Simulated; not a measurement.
## Charge state +1 of Zn_i (6-fold void) in ZnO (P6_3mc)

How does the lattice of ZnO (P6_3mc) respond to Zn_i (6-fold void) at charge +1, and which states lie at the filling edge? The model is a cell of 72 host atoms with 1 Zn put in.

Method: plane-wave PAW DFT, r2SCAN; relaxation and single points of a defect supercell at fixed charge in a uniform background.

### Step 1. Set-up

The cell holds 73 atoms: 37 Zn and 36 O. Its edges and angles: a = 9.705 Å, b = 9.705 Å, c = 10.424 Å, α = 90.0°, β = 90.0°, γ = 120.0°. It derives from ZnO (space group P6_3mc). Nearest the centre at fractional (0.719, 0.772, 0.345): Zn73 at 0.00 Å, Zn70 at 1.89 Å, O68 at 1.89 Å, O67 at 1.90 Å, O43 at 1.90 Å, Zn65 at 1.90 Å, Zn41 at 1.90 Å, Zn62 at 2.92 Å. The cell carries charge +1.

Structure file:

```xyz
73
Lattice="9.7047 0.0000 0.0000 -4.8523 8.4045 0.0000 0.0000 0.0000 10.4244" Properties=species:S:1:pos:R:3 pbc="T T T"
Zn    1.6174    0.9338    2.6083
Zn    0.0000    1.8677    0.0022
O     1.6174    0.9338    4.5862
O     0.0000    1.8677    1.9801
Zn    1.6174    0.9338    7.8205
Zn    0.0000    1.8677    5.2144
O     1.6174    0.9338    9.7984
O     0.0000    1.8677    7.1923
Zn    0.0000    3.7353    2.6083
Zn   -1.6174    4.6692    0.0022
O     0.0000    3.7353    4.5862
O    -1.6174    4.6692    1.9801
Zn    0.0000    3.7353    7.8205
Zn   -1.6174    4.6692    5.2144
O     0.0000    3.7353    9.7984
O    -1.6174    4.6692    7.1923
Zn   -1.6174    6.5368    2.6083
Zn   -3.2349    7.4707    0.0022
O    -1.6174    6.5368    4.5862
O    -3.2349    7.4707    1.9801
Zn   -1.6174    6.5368    7.8205
Zn   -3.2349    7.4707    5.2144
O    -1.6174    6.5368    9.7984
O    -3.2349    7.4707    7.1923
Zn    4.8523    0.9338    2.6083
Zn    3.2349    1.8677    0.0022
O     4.8523    0.9338    4.5862
O     3.2349    1.8677    1.9801
Zn    4.8523    0.9338    7.8205
Zn    3.2349    1.8677    5.2144
O     4.8523    0.9338    9.7984
O     3.2349    1.8677    7.1923
Zn    3.2349    3.7353    2.6083
Zn    1.6174    4.6692    0.0022
O     3.2349    3.7353    4.5862
O     1.6174    4.6692    1.9801
Zn    3.2349    3.7353    7.8205
Zn    1.6174    4.6692    5.2144
O     3.2349    3.7353    9.7984
O     1.6174    4.6692    7.1923
Zn    1.6174    6.5368    2.6083
Zn    0.0000    7.4707    0.0022
O     1.6174    6.5368    4.5862
O     0.0000    7.4707    1.9801
Zn    1.6174    6.5368    7.8205
Zn    0.0000    7.4707    5.2144
O     1.6174    6.5368    9.7984
O     0.0000    7.4707    7.1923
Zn    8.0872    0.9338    2.6083
Zn    6.4698    1.8677    0.0022
O     8.0872    0.9338    4.5862
O     6.4698    1.8677    1.9801
Zn    8.0872    0.9338    7.8205
Zn    6.4698    1.8677    5.2144
O     8.0872    0.9338    9.7984
O     6.4698    1.8677    7.1923
Zn    6.4698    3.7353    2.6083
Zn    4.8523    4.6692    0.0022
O     6.4698    3.7353    4.5862
O     4.8523    4.6692    1.9801
Zn    6.4698    3.7353    7.8205
Zn    4.8523    4.6692    5.2144
O     6.4698    3.7353    9.7984
O     4.8523    4.6692    7.1923
Zn    4.8523    6.5368    2.6083
Zn    3.2349    7.4707    0.0022
O     4.8523    6.5368    4.5862
O     3.2349    7.4707    1.9801
Zn    4.8523    6.5368    7.8205
Zn    3.2349    7.4707    5.2144
O     4.8523    6.5368    9.7984
O     3.2349    7.4707    7.1923
Zn    3.2349    6.4841    3.5972
```

Known beforehand: the electronic dielectric constant, (5.30, 5.30, 5.34), and the static one, (10.07, 10.07, 10.93), from a response run on this crystal (DFPT, PBEsol) at that run's own cell.

The cell's shortest repeat is 9.7 Å.

The run is spin-polarised, with the moment locked to 1 μB.

### Step 2. Geometry, r2SCAN

Random displacements of about 0.05 Å break the site symmetry at the start, so that the relaxation can reach a distorted minimum if there is one. Forces are taken at one point at (¼, ¼, ¼). The cell holds 1 electron fewer than the neutral one, with a uniform background that keeps it neutral on the whole. The electron count is odd, so at least one spin is unpaired; this run locks the moment at 1 μB.

qp1_M1.relax/input.yaml reads:

```yaml
crystal:
  lattice:
    - [3.23489549, 0.0, 0.0]
    - [-1.61744775, 2.80150168, 0.0]
    - [0.0, 0.0, 5.2122085]
  atoms:
    - { symbol: Zn, position: [0.66666667, 0.33333333, 0.50041752] }
    - { symbol: Zn, position: [0.33333333, 0.66666667, 0.00041752] }
    - { symbol: O, position: [0.66666667, 0.33333333, 0.87989248] }
    - { symbol: O, position: [0.33333333, 0.66666667, 0.37989248] }
  supercell: [3, 3, 2]
  defects:
    - { interstitial: { symbol: Zn, position: [0.719085, 0.771503, 0.345078] } }
total_charge: 1
basis:
  ecutwfc: 500
  xc_grid: 2
hamiltonian:
  xc: r2scan
  pseudopotentials: { kind: paw, paw: { folder: soft_1 } }
kpoints:
  mp_grid: { grid: [1, 1, 1], shift: [0.25, 0.25, 0.25] }
magnetization:
  spin_polarized: true
  initial_magnetization: 1
  spin_locking: { lock_magnetization: hard }
scf:
  occupations: { method: fixed }
  max_iter: 80
output:
  forces: true
  charged_corrections: { epsilon: [5.3, 5.3, 5.34], static_epsilon: [10.07, 10.07, 10.93] }
relax:
  f_tol: 0.02
  max_steps: 80
  random_displacement: { amplitude: 0.05, seed: 877 }
checkpoint:
  write: "../qp1_M1.relax.run"
  compress: false
  write_wavefunctions: true
  write_every: 100000
```

On the command line:

```console
> dft run input.yaml --threads 4 --pin off --max-ram 15073MiB --backend cpu --events-out ev --progress --plain --runs-dir out
```

Numbers of over 12 decimals in the logs are rounded to 6 here.

Log:

```text
[... repeated set-up lines and file paths are left out, and long positions are rounded to six places ...]
Warning: This run holds its total moment fixed (magnetization.spin_locking.lock_magnetization: hard) and mixes its density by anderson or broyden (scf.mixing.algorithm, typed or taken by auto). [...]
Engine: dft, aarch64-unknown-linux-gnu
Pseudopotentials: kind: paw
Pseudopotential: Zn, paw, valence charge 12, recommended cutoff 500 eV (meta_gga), soft_1/Zn.paw
Pseudopotential: O, paw, valence charge 6, recommended cutoff 500 eV (meta_gga), soft_1/O.paw
Functional definition: r2SCAN
  parameter k0 = 0.174
  parameter k1 = 0.065
  parameter a1 = 4.9479
  exchange = r2scan_x(k0 = k0, k1 = k1, a1 = a1)
  correlation = r2scan_c
Crystal: 73 atoms, lattice volume = 850.248 Å³
Basis set: ecut = 500 eV, 21561 PW (Γ), exchange–correlation on 144×144×160 points (8 copies of the dense FFT grid, shifted against one another)
Bands: 403, of which v1, the nominal top of the filled ones, is band 330 counted from 1 (329 counted from 0)
Symmetry: 1 space group operations
k-points: 1
Non-local potential: Zn, projectors of the file, l = 0: 2, l = 1: 2, l = 2: 3, l = 3: 1
Non-local potential: O, projectors of the file, l = 0: 2, l = 1: 2, l = 2: 1
PAW form: soft (Blöchl's): semilocal exchange-correlation on the pseudo side does not see the compensation charge
PAW frozen core: Zn, regenerated for the run's functional (the file was generated under x = pbe(κ = 0.804, μ = 0.219515), c = pbe(β = 0.066725))
PAW frozen core: O, regenerated for the run's functional (the file was generated under x = pbe(κ = 0.804, μ = 0.219515), c = pbe(β = 0.066725))
PAW one-centre angular grid: Zn, 590 points (default); XC on 160 Gauss nodes
PAW one-centre angular grid: O, 302 points (default); XC on 160 Gauss nodes
Initial density: superposition of atomic densities (chi_scale 0.1, normalization cell, long waves kept (reshape's long-wave potential 0.44 eV rms))
Starting moments: Σ|m| = 1 μB on 73 of 73 sites
Initial wavefunctions: pseudopotential atomic-orbital guess
Functional: x = r2scan, c = r2scan; τ floored in thin density (d = 2e-4 eV/Å³)
SCF iter   1: F=—  HF=-143562.633614 eV  |F-HF|=—  |Δ(HF+E_count)|=         —  Δρ=6.63e-2 (↑6.41e-2 ↓6.63e-2)  dr2=7.75e1  dr2_τ=4.00e-1  dr2_m=8.34e-2  M=1.000 μB ∫|m|=1.044 μB  β_m=1.20  ethr=3.10e-3  ⟨swp⟩=5.0  Hψ=3368  notcnv=0  defer=140
preconditioner: auto → Resta (q_TF=auto, 2.615 Å⁻¹)  ε∞=5.7  [insulator: Δε(μ)=1.462 eV  Ē_g=15.070 eV  n_scr=242 (ndim 8)  ℏωp=32.7 eV  f_vac=0.000  ε∞_Penn≈5.7]
spin=Collinear: Resta preconditioning applied to the charge; magnetization (m = ρ↑ − ρ↓) channel mixes plain (no charge-response kernel on spin).
SCF iter   2: F=—  HF=-143545.131261 eV  |F-HF|=—  |Δ(HF+E_count)|=    1.75e1  Δρ=3.45e-2 (↑3.45e-2 ↓3.43e-2)  dr2=2.51e1  dr2_τ=8.99e-2  dr2_m=2.16e-3  M=1.000 μB ∫|m|=1.118 μB  β_m=1.20  ethr=3.10e-3  ⟨swp⟩=2.0  Hψ=1476  notcnv=0  defer=141  κ⁻¹=1.0e0(r=1)
SCF iter   3: F=—  HF=-143541.862100 eV  |F-HF|=—  |Δ(HF+E_count)|=    3.27e0  Δρ=8.92e-3 (↑8.80e-3 ↓8.92e-3)  dr2=2.90e0  dr2_τ=1.41e-2  dr2_m=3.46e-3  M=1.000 μB ∫|m|=1.109 μB  β_m=1.20  ethr=3.10e-3  ⟨swp⟩=2.0  Hψ=1474  notcnv=0  defer=142  κ⁻¹=1.5e-2(r=2)
SCF iter   4: F=—  HF=-143541.321379 eV  |F-HF|=—  |Δ(HF+E_count)|=   5.41e-1  Δρ=4.59e-3 (↑4.49e-3 ↓4.59e-3)  dr2=5.52e-1  dr2_τ=7.22e-3  dr2_m=3.99e-3  M=1.000 μB ∫|m|=1.089 μB  β_m=1.20  ethr=4.39e-4  ⟨swp⟩=3.0  Hψ=1295  notcnv=0  defer=143  κ⁻¹=9.2e-3(r=3)
SCF iter   5: F=—  HF=-143541.713865 eV  |F-HF|=—  |Δ(HF+E_count)|=   3.92e-1  Δρ=3.95e-3 (↑3.95e-3 ↓3.90e-3)  dr2=2.15e-1  dr2_τ=1.69e-3  dr2_m=1.84e-4  M=1.000 μB ∫|m|=1.085 μB  β_m=1.20  ethr=8.37e-5  ⟨swp⟩=3.0  Hψ=1477  notcnv=0  defer=143  κ⁻¹=7.8e-4(r=4)
SCF iter   6: F=—  HF=-143541.815036 eV  |F-HF|=—  |Δ(HF+E_count)|=   1.01e-1  Δρ=1.23e-3 (↑1.10e-3 ↓1.23e-3)  dr2=2.96e-2  dr2_τ=2.85e-4  dr2_m=9.30e-4  M=1.000 μB ∫|m|=1.089 μB  β_m=1.20  ethr=3.27e-5  ⟨swp⟩=3.0  Hψ=1299  notcnv=0  defer=143  κ⁻¹=3.8e-4(r=5)
SCF iter   7: F=—  HF=-143541.797803 eV  |F-HF|=—  |Δ(HF+E_count)|=   1.72e-2  Δρ=5.19e-4 (↑5.18e-4 ↓5.19e-4)  dr2=5.27e-3  dr2_τ=4.96e-5  dr2_m=1.05e-5  M=1.000 μB ∫|m|=1.088 μB  β_m=1.20  ethr=4.49e-6  ⟨swp⟩=2.5  Hψ=1261  notcnv=0  defer=143  κ⁻¹=4.3e-5(r=6)
SCF iter   8: F=—  HF=-143541.800736 eV  |F-HF|=—  |Δ(HF+E_count)|=   2.93e-3  Δρ=3.49e-4 (↑3.49e-4 ↓3.45e-4)  dr2=1.30e-3  dr2_τ=1.66e-5  dr2_m=3.92e-6  M=1.000 μB ∫|m|=1.087 μB  β_m=1.20  ethr=8.00e-7  ⟨swp⟩=2.0  Hψ=1361  notcnv=0  defer=143  κ⁻¹=1.2e-5(r=7)
SCF iter   9: F=—  HF=-143541.810404 eV  |F-HF|=—  |Δ(HF+E_count)|=   9.67e-3  Δρ=3.65e-4 (↑3.65e-4 ↓3.59e-4)  dr2=1.99e-3  dr2_τ=6.09e-6  dr2_m=1.16e-6  M=1.000 μB ∫|m|=1.088 μB  β_m=1.20  ethr=1.98e-7  ⟨swp⟩=3.0  Hψ=1334  notcnv=0  defer=143  κ⁻¹=1.7e-6(r=8)
SCF iter  10: F=—  HF=-143541.809933 eV  |F-HF|=—  |Δ(HF+E_count)|=   4.72e-4  Δρ=1.72e-4 (↑1.71e-4 ↓1.72e-4)  dr2=5.60e-4  dr2_τ=1.60e-6  dr2_m=6.99e-8  M=1.000 μB ∫|m|=1.088 μB  β_m=1.20  ethr=1.98e-7  ⟨swp⟩=2.5  Hψ=1264  notcnv=0  defer=143  κ⁻¹=5.8e-7(r=8)
SCF iter  11: F=—  HF=-143541.809555 eV  |F-HF|=—  |Δ(HF+E_count)|=   3.77e-4  Δρ=9.26e-5 (↑9.26e-5 ↓8.94e-5)  dr2=1.83e-4  dr2_τ=6.55e-7  dr2_m=1.24e-7  M=1.000 μB ∫|m|=1.088 μB  β_m=1.20  ethr=8.50e-8  ⟨swp⟩=2.0  Hψ=1256  notcnv=0  defer=143  κ⁻¹=2.3e-6(r=8)
SCF iter  12: F=—  HF=-143541.809382 eV  |F-HF|=—  |Δ(HF+E_count)|=   1.73e-4  Δρ=1.67e-5 (↑1.63e-5 ↓1.67e-5)  dr2=6.56e-6  dr2_τ=5.15e-8  dr2_m=8.02e-8  M=1.000 μB ∫|m|=1.088 μB  β_m=1.20  ethr=2.78e-8  ⟨swp⟩=2.0  Hψ=1222  notcnv=0  defer=143  κ⁻¹=1.6e-6(r=8)
SCF iter  13: F=-143541.809380 eV  HF=-143541.809379 eV  |F-HF|=1.16e-6  |Δ(HF+E_count)|=   3.10e-6  Δρ=8.68e-6 (↑8.19e-6 ↓8.68e-6)  dr2=1.02e-6  dr2_τ=1.53e-8  dr2_m=5.28e-9  M=1.000 μB ∫|m|=1.088 μB  ethr=9.95e-10  ⟨swp⟩=4.0  Hψ=2708  notcnv=0
SCF 1 converged in 13 iterations: F = -143541.809380 eV  dr2 = 1.02e-6
  greatest PAW one-centre occupation: 0.989 electrons in one spin orbital (limit 2), on the Zn atom at site 72 (counted from 0), in its partial waves of l = 2
relax step   1: F+E_penalty+E_count = -143541.80937982 eV  Δ(F+E_penalty+E_count) = +0.000e0 eV  max|allowed force component| = 1.235e1 eV/Å  Δτ_max = 0.0000 Å  (13 SCF iters, dr2 threshold 1.00e-5 eV, accepted)
[... the SCF cycles and remarks between the steps are left out from here to the last step ...]
relax step   2: F+E_penalty+E_count = -143546.68702945 eV  Δ(F+E_penalty+E_count) = -4.878e0 eV  max|allowed force component| = 4.786e0 eV/Å  Δτ_max = 0.1853 Å  (9 SCF iters, dr2 threshold 1.00e-4 eV, accepted)
[...]
SCF iter   5: F=—  HF=-143549.348054 eV  |F-HF|=—  |Δ(HF+E_count)|=   7.25e-5  Δρ=4.78e-5 (↑4.78e-5 ↓4.68e-5)  dr2=6.75e-5  dr2_τ=5.62e-7  dr2_m=1.72e-7  M=1.000 μB ∫|m|=1.053 μB  β_m=1.20  ethr=2.04e-8  ⟨swp⟩=2.0  Hψ=1003  notcnv=0  defer=136  κ⁻¹=2.5e-4(r=4)
SCF iter   6: F=—  HF=-143549.348782 eV  |F-HF|=—  |Δ(HF+E_count)|=   7.28e-4  Δρ=2.47e-5 (↑2.36e-5 ↓2.47e-5)  dr2=2.15e-5  dr2_τ=1.61e-7  dr2_m=1.70e-7  M=1.000 μB ∫|m|=1.053 μB  β_m=1.20  ethr=1.02e-8  ⟨swp⟩=2.0  Hψ=1031  notcnv=0  defer=136  κ⁻¹=8.3e-5(r=5)
SCF iter   7: F=—  HF=-143549.348785 eV  |F-HF|=—  |Δ(HF+E_count)|=   2.98e-6  Δρ=8.94e-6 (↑8.32e-6 ↓8.94e-6)  dr2=1.20e-6  dr2_τ=1.33e-8  dr2_m=5.63e-8  M=1.000 μB ∫|m|=1.053 μB  β_m=1.20  ethr=3.27e-9  ⟨swp⟩=2.0  Hψ=1328  notcnv=0  defer=136  κ⁻¹=2.6e-5(r=6)
SCF iter   8: F=—  HF=-143549.348786 eV  |F-HF|=—  |Δ(HF+E_count)|=   7.91e-7  Δρ=6.46e-6 (↑6.46e-6 ↓6.39e-6)  dr2=4.00e-7  dr2_τ=5.80e-9  dr2_m=4.10e-10  M=1.000 μB ∫|m|=1.053 μB  β_m=1.20  ethr=1.82e-10  ⟨swp⟩=2.0  Hψ=1323  notcnv=0  defer=136  κ⁻¹=1.6e-6(r=7)
SCF iter   9: F=—  HF=-143549.348788 eV  |F-HF|=—  |Δ(HF+E_count)|=   1.63e-6  Δρ=2.74e-6 (↑2.73e-6 ↓2.74e-6)  dr2=1.12e-7  dr2_τ=1.13e-9  dr2_m=3.08e-10  M=1.000 μB ∫|m|=1.053 μB  β_m=1.20  ethr=6.07e-11  ⟨swp⟩=2.0  Hψ=1325  notcnv=0  defer=136  κ⁻¹=4.0e-7(r=8)
SCF iter  10: F=-143549.348788 eV  HF=-143549.348788 eV  |F-HF|=2.44e-9  |Δ(HF+E_count)|=   2.35e-7  Δρ=1.04e-6 (↑1.02e-6 ↓1.04e-6)  dr2=2.20e-8  dr2_τ=2.08e-10  dr2_m=1.81e-10  M=1.000 μB ∫|m|=1.053 μB  ethr=1.52e-11  ⟨swp⟩=4.0  Hψ=2433  notcnv=0
SCF 8 converged in 10 iterations: F = -143549.348788 eV  dr2 = 2.20e-8
relax step   8: F+E_penalty+E_count = -143549.34878788 eV  Δ(F+E_penalty+E_count) = -3.550e-3 eV  max|allowed force component| = 9.402e-3 eV/Å  Δτ_max = 0.0403 Å  (10 SCF iters, accepted)
NSCF: frozen V_eff on 1 k-points
the band table was solved once a step of the walk had ended and its energy, with any forces and stress, was formed, with the checks that follow a solve (3147 applications of the Hamiltonian). They found nothing against the state; [...]
iter 1 solved again at ethr=3.34e-12 eV; its pass at ethr=3.10e-3 eV (dr2=2.20e-8 eV) is discarded
SCF iter   1: F=—  HF=-143549.348788 eV  |F-HF|=—  |Δ(HF+E_count)|=         —  Δρ=1.04e-6 (↑1.02e-6 ↓1.04e-6)  dr2=2.20e-8  dr2_τ=2.08e-10  dr2_m=1.80e-10  M=1.000 μB ∫|m|=1.053 μB  β_m=1.20  ethr=3.34e-12  ⟨swp⟩=3.0  Hψ=2963  notcnv=0
SCF iter   2: F=-143549.348788 eV  HF=-143549.348788 eV  |F-HF|=2.82e-9  |Δ(HF+E_count)|=   1.72e-9  Δρ=7.51e-7 (↑7.51e-7 ↓7.50e-7)  dr2=1.32e-8  dr2_τ=1.09e-10  dr2_m=1.13e-11  M=1.000 μB ∫|m|=1.053 μB  ethr=3.33e-12  ⟨swp⟩=2.0  Hψ=1473  notcnv=0
SCF 9 converged in 2 iterations: F = -143549.348788 eV  dr2 = 1.32e-8
NSCF: frozen V_eff on 1 k-points
the band table was solved once a step of the walk had ended and its energy, with any forces and stress, was formed, with the checks that follow a solve (2267 applications of the Hamiltonian). They found nothing against the state; [...]
SCF converged after 2 iterations
Stability not checked: this state was not tested for a lower state beside it, because the mixer in use, unlike msr1, does not test its closes by its own steps (another_mixer; see scf.mixing.algorithm and scf.lower_state_search)
Magnetization: 1.0000 μB (330.0000 up, 329.0000 down)
Absolute magnetization: 1.0725 μB (∫|ρ↑−ρ↓|, with the PAW one-centre terms)
Spin contamination: 0.0004 ħ² per cell (⟨S²⟩ above its minimum at these occupations)
Per-site moments (μB) at R_I (Å): [(0.000998633, 0.805577), (0.000905851, 0.809860), (0.014216, 0.811253), [... 70 left out ...]
Free energy (F): -143549.348788 eV
Harris-Foulkes:  -143549.348788 eV  (|F-HF|=2.82e-9)
Internal energy: -143549.348788 eV  (E = F + TS)
E sigma→0 (E₀):  -143549.348788 eV
Fermi energy:    9.540795 (↑ 9.540795, ↓ 6.989735) eV
--- Per-component energies (eV) ---
  E_band       = 1013.458930
  E_kinetic    = 11486.348057
  E_local      = -81547.269531  (includes V_loc(G=0)·N_el)
  E_nonlocal   = 32631.065310
  E_hartree    = 30770.213410
  E_xc         = -5111.146885
  E_vxc        = -5531.312718  (∫ρ·V_xc dr)
  E_paw        = -76915.215918  (= ΣΔE_a)
  E_vpaw       = -17890.608208  (= ΣTr[D̂ρ^β])
  E_aug_tail   = 0.011814  (compensation charges beyond the density's cutoff)
  E_vtau       = 324.802779  (kinetic-family band-sum trace: ∫τ·v_τ [+ j·A + Jᵃ·Aᵃ] dr)
  E_ewald      = -54855.448340
  E_core_change = -7.906705  (= ΣΔE_core)
  E_smearing   = -0.000000  (= −TS)
  E_closure    = 0.000000  (closes the sum)
  E_deformation_potential = 14.405299  (in the stress; not in F)
  Σ components = -143549.348788   (vs F -143549.348788, Δ=0.00e0)
--- Forces (eV/Å), atoms counted from 1 ---
  atom   1  Zn    -0.00317877    -0.00090173    -0.00224932
  atom   2  Zn    -0.00408366     0.00159374     0.00165064
  [... 35 atoms left out ...]
  atom  38  Zn    -0.00132112     0.00069458     0.00009378
  [... 2 atoms left out ...]
  atom  41  Zn     0.00169001    -0.00402762    -0.00237281
  [... 1 atom left out ...]
  atom  43  O     -0.00137281     0.00117522    -0.00142359
  [... 16 atoms left out ...]
  atom  60  O     -0.00046372     0.00659637     0.00475541
  [... 1 atom left out ...]
  atom  62  Zn     0.00244161    -0.00159759     0.00167723
  [... 2 atoms left out ...]
  atom  65  Zn    -0.00286120    -0.00666852    -0.00251519
  [... 1 atom left out ...]
  atom  67  O      0.00340433     0.00275137    -0.00147135
  atom  68  O      0.00172663    -0.00052945     0.00868742
  [... 1 atom left out ...]
  atom  70  Zn    -0.00035909    -0.00174069    -0.00228777
  [... 2 atoms left out ...]
  atom  73  Zn     0.00090339    -0.00943467    -0.00253848
  max |Σ_I F_I| component: 6.39e-3 eV/Å
--- Charged-cell corrections in eV (Makov–Payne, q = +1.000 e, ε = [10.070, 10.070, 10.930]) ---
  F (periodic)     = -143549.348788  (uncorrected; the corrections below are reported, never added to it)
  E_corr1          = +0.209311  (monopole, q²α_M/2ε̄L, of the cell on which ε is isotropic)
  F Makov-Payne    = -143549.139477  (F + E_corr1; no measured alignment; for a localised charge, not one spread in a band: unchecked)
  no potential alignment in this run, which stands beside a crystal: run the host's input off dft write-host-input, and read the two finished runs by dft place-levels (neither reads a slab, a wire or a sheet, whose cell leaves a vacuum)
--- Band table (eV) ---
  k-point 0 ↑: bands = ["-12.0907", "-11.9218", "-11.8179", "-11.7784", [... 395 left out ...] "17.8609", "17.9248", "18.0017", "18.0932"]
  k-point 0 ↓: bands = ["-12.0535", "-11.8946", "-11.7906", "-11.7508", [... 395 left out ...] "17.8986", "17.9590", "18.0337", "18.1214"]
--- Relaxed structure (8 steps of the walk, 8 accepted, 0 SCFs on fresh bases) ---
  F+E_penalty+E_count = -143549.34878788 eV   max|allowed force component| = 9.402e-3 eV/Å
  atoms:
    - { symbol: Zn, position: [0.222349, 0.113851, 0.251583] }
    - { symbol: Zn, position: [0.112361, 0.222666, 0.001563] }
    [... 35 atoms left out ...]
    - { symbol: Zn, position: [0.428677, 0.548829, 0.515193] }
    [... 2 atoms left out ...]
    - { symbol: Zn, position: [0.544416, 0.789637, 0.231481] }
    [... 1 atom left out ...]
    - { symbol: O, position: [0.560801, 0.775239, 0.438230] }
    [... 16 atoms left out ...]
    - { symbol: O, position: [0.776427, 0.559249, 0.194520] }
    [... 1 atom left out ...]
    - { symbol: Zn, position: [0.787795, 0.548675, 0.515261] }
    [... 2 atoms left out ...]
    - { symbol: Zn, position: [0.913077, 0.789972, 0.231018] }
    [... 1 atom left out ...]
    - { symbol: O, position: [0.882501, 0.775423, 0.438277] }
    - { symbol: O, position: [0.775835, 0.884196, 0.195140] }
    [... 1 atom left out ...]
    - { symbol: Zn, position: [0.787288, 0.907512, 0.515777] }
    [... 2 atoms left out ...]
    - { symbol: Zn, position: [0.668791, 0.669217, 0.353811] }
```

It took 10 min on 4 threads of Arm Neoverse V2, shared host; peak memory 5.1 GiB.

The steps of the relaxation:

```
step  energy less that of the first step (eV)  largest force component (eV/Å)
   1                                   0.0000                         12.3512
   2                                  -4.8776                          4.7863
   3                                  -6.8100                          1.4315
   4                                  -7.2435                          0.9358
   5                                  -7.4515                          0.5575
   6                                  -7.5359                          0.0464
   7                                  -7.5359                          0.0462
   8                                  -7.5394                          0.0094
```

The atoms that moved most (Å, from the sites as typed, ahead of the random displacement, the mean shift of all atoms taken out):

```
atom      dx      dy      dz  length
Zn73   0.005  -0.858   0.087   0.863
Zn65   0.172   0.104  -0.204   0.286
Zn41  -0.169   0.101  -0.199   0.280
Zn33   0.000  -0.173  -0.195   0.261
Zn70  -0.002   0.158   0.158   0.224
Zn62   0.127  -0.057   0.153   0.207
Zn38  -0.124  -0.055   0.152   0.204
 O20   0.100   0.073  -0.075   0.145
```

The largest force component ends at 0.0094 eV/Å, within the tolerance of 0.02 eV/Å. The energy fell by 7.54 eV, counted from the randomly displaced start.

Neighbours of Zn73 at the end:

```
atom  distance (Å)
 O67         2.000
 O43         2.002
 O35         2.006
Zn65         2.419
Zn41         2.421
Zn33         2.424
 O68         2.450
 O60         2.470
 O36         2.481
```

(Continued in part 2 of 2.)

[Logs are printed without paths, hosts, clocks, repeated set-up lines and the standing remarks that a program may print on its own settings, such as how far it seeks lower states.]

[Hosts, paths, dates, database ids (printed as entryN), source tags and the programs' standing remarks are cut or masked in the printed files.]

[A defect's name tells the site on which it was built; relaxed atoms can leave that site.]

[For some hosts the program warned that the k-mesh of the response run may be too coarse for force constants and the static dielectric constant; such warnings are not shown here.]
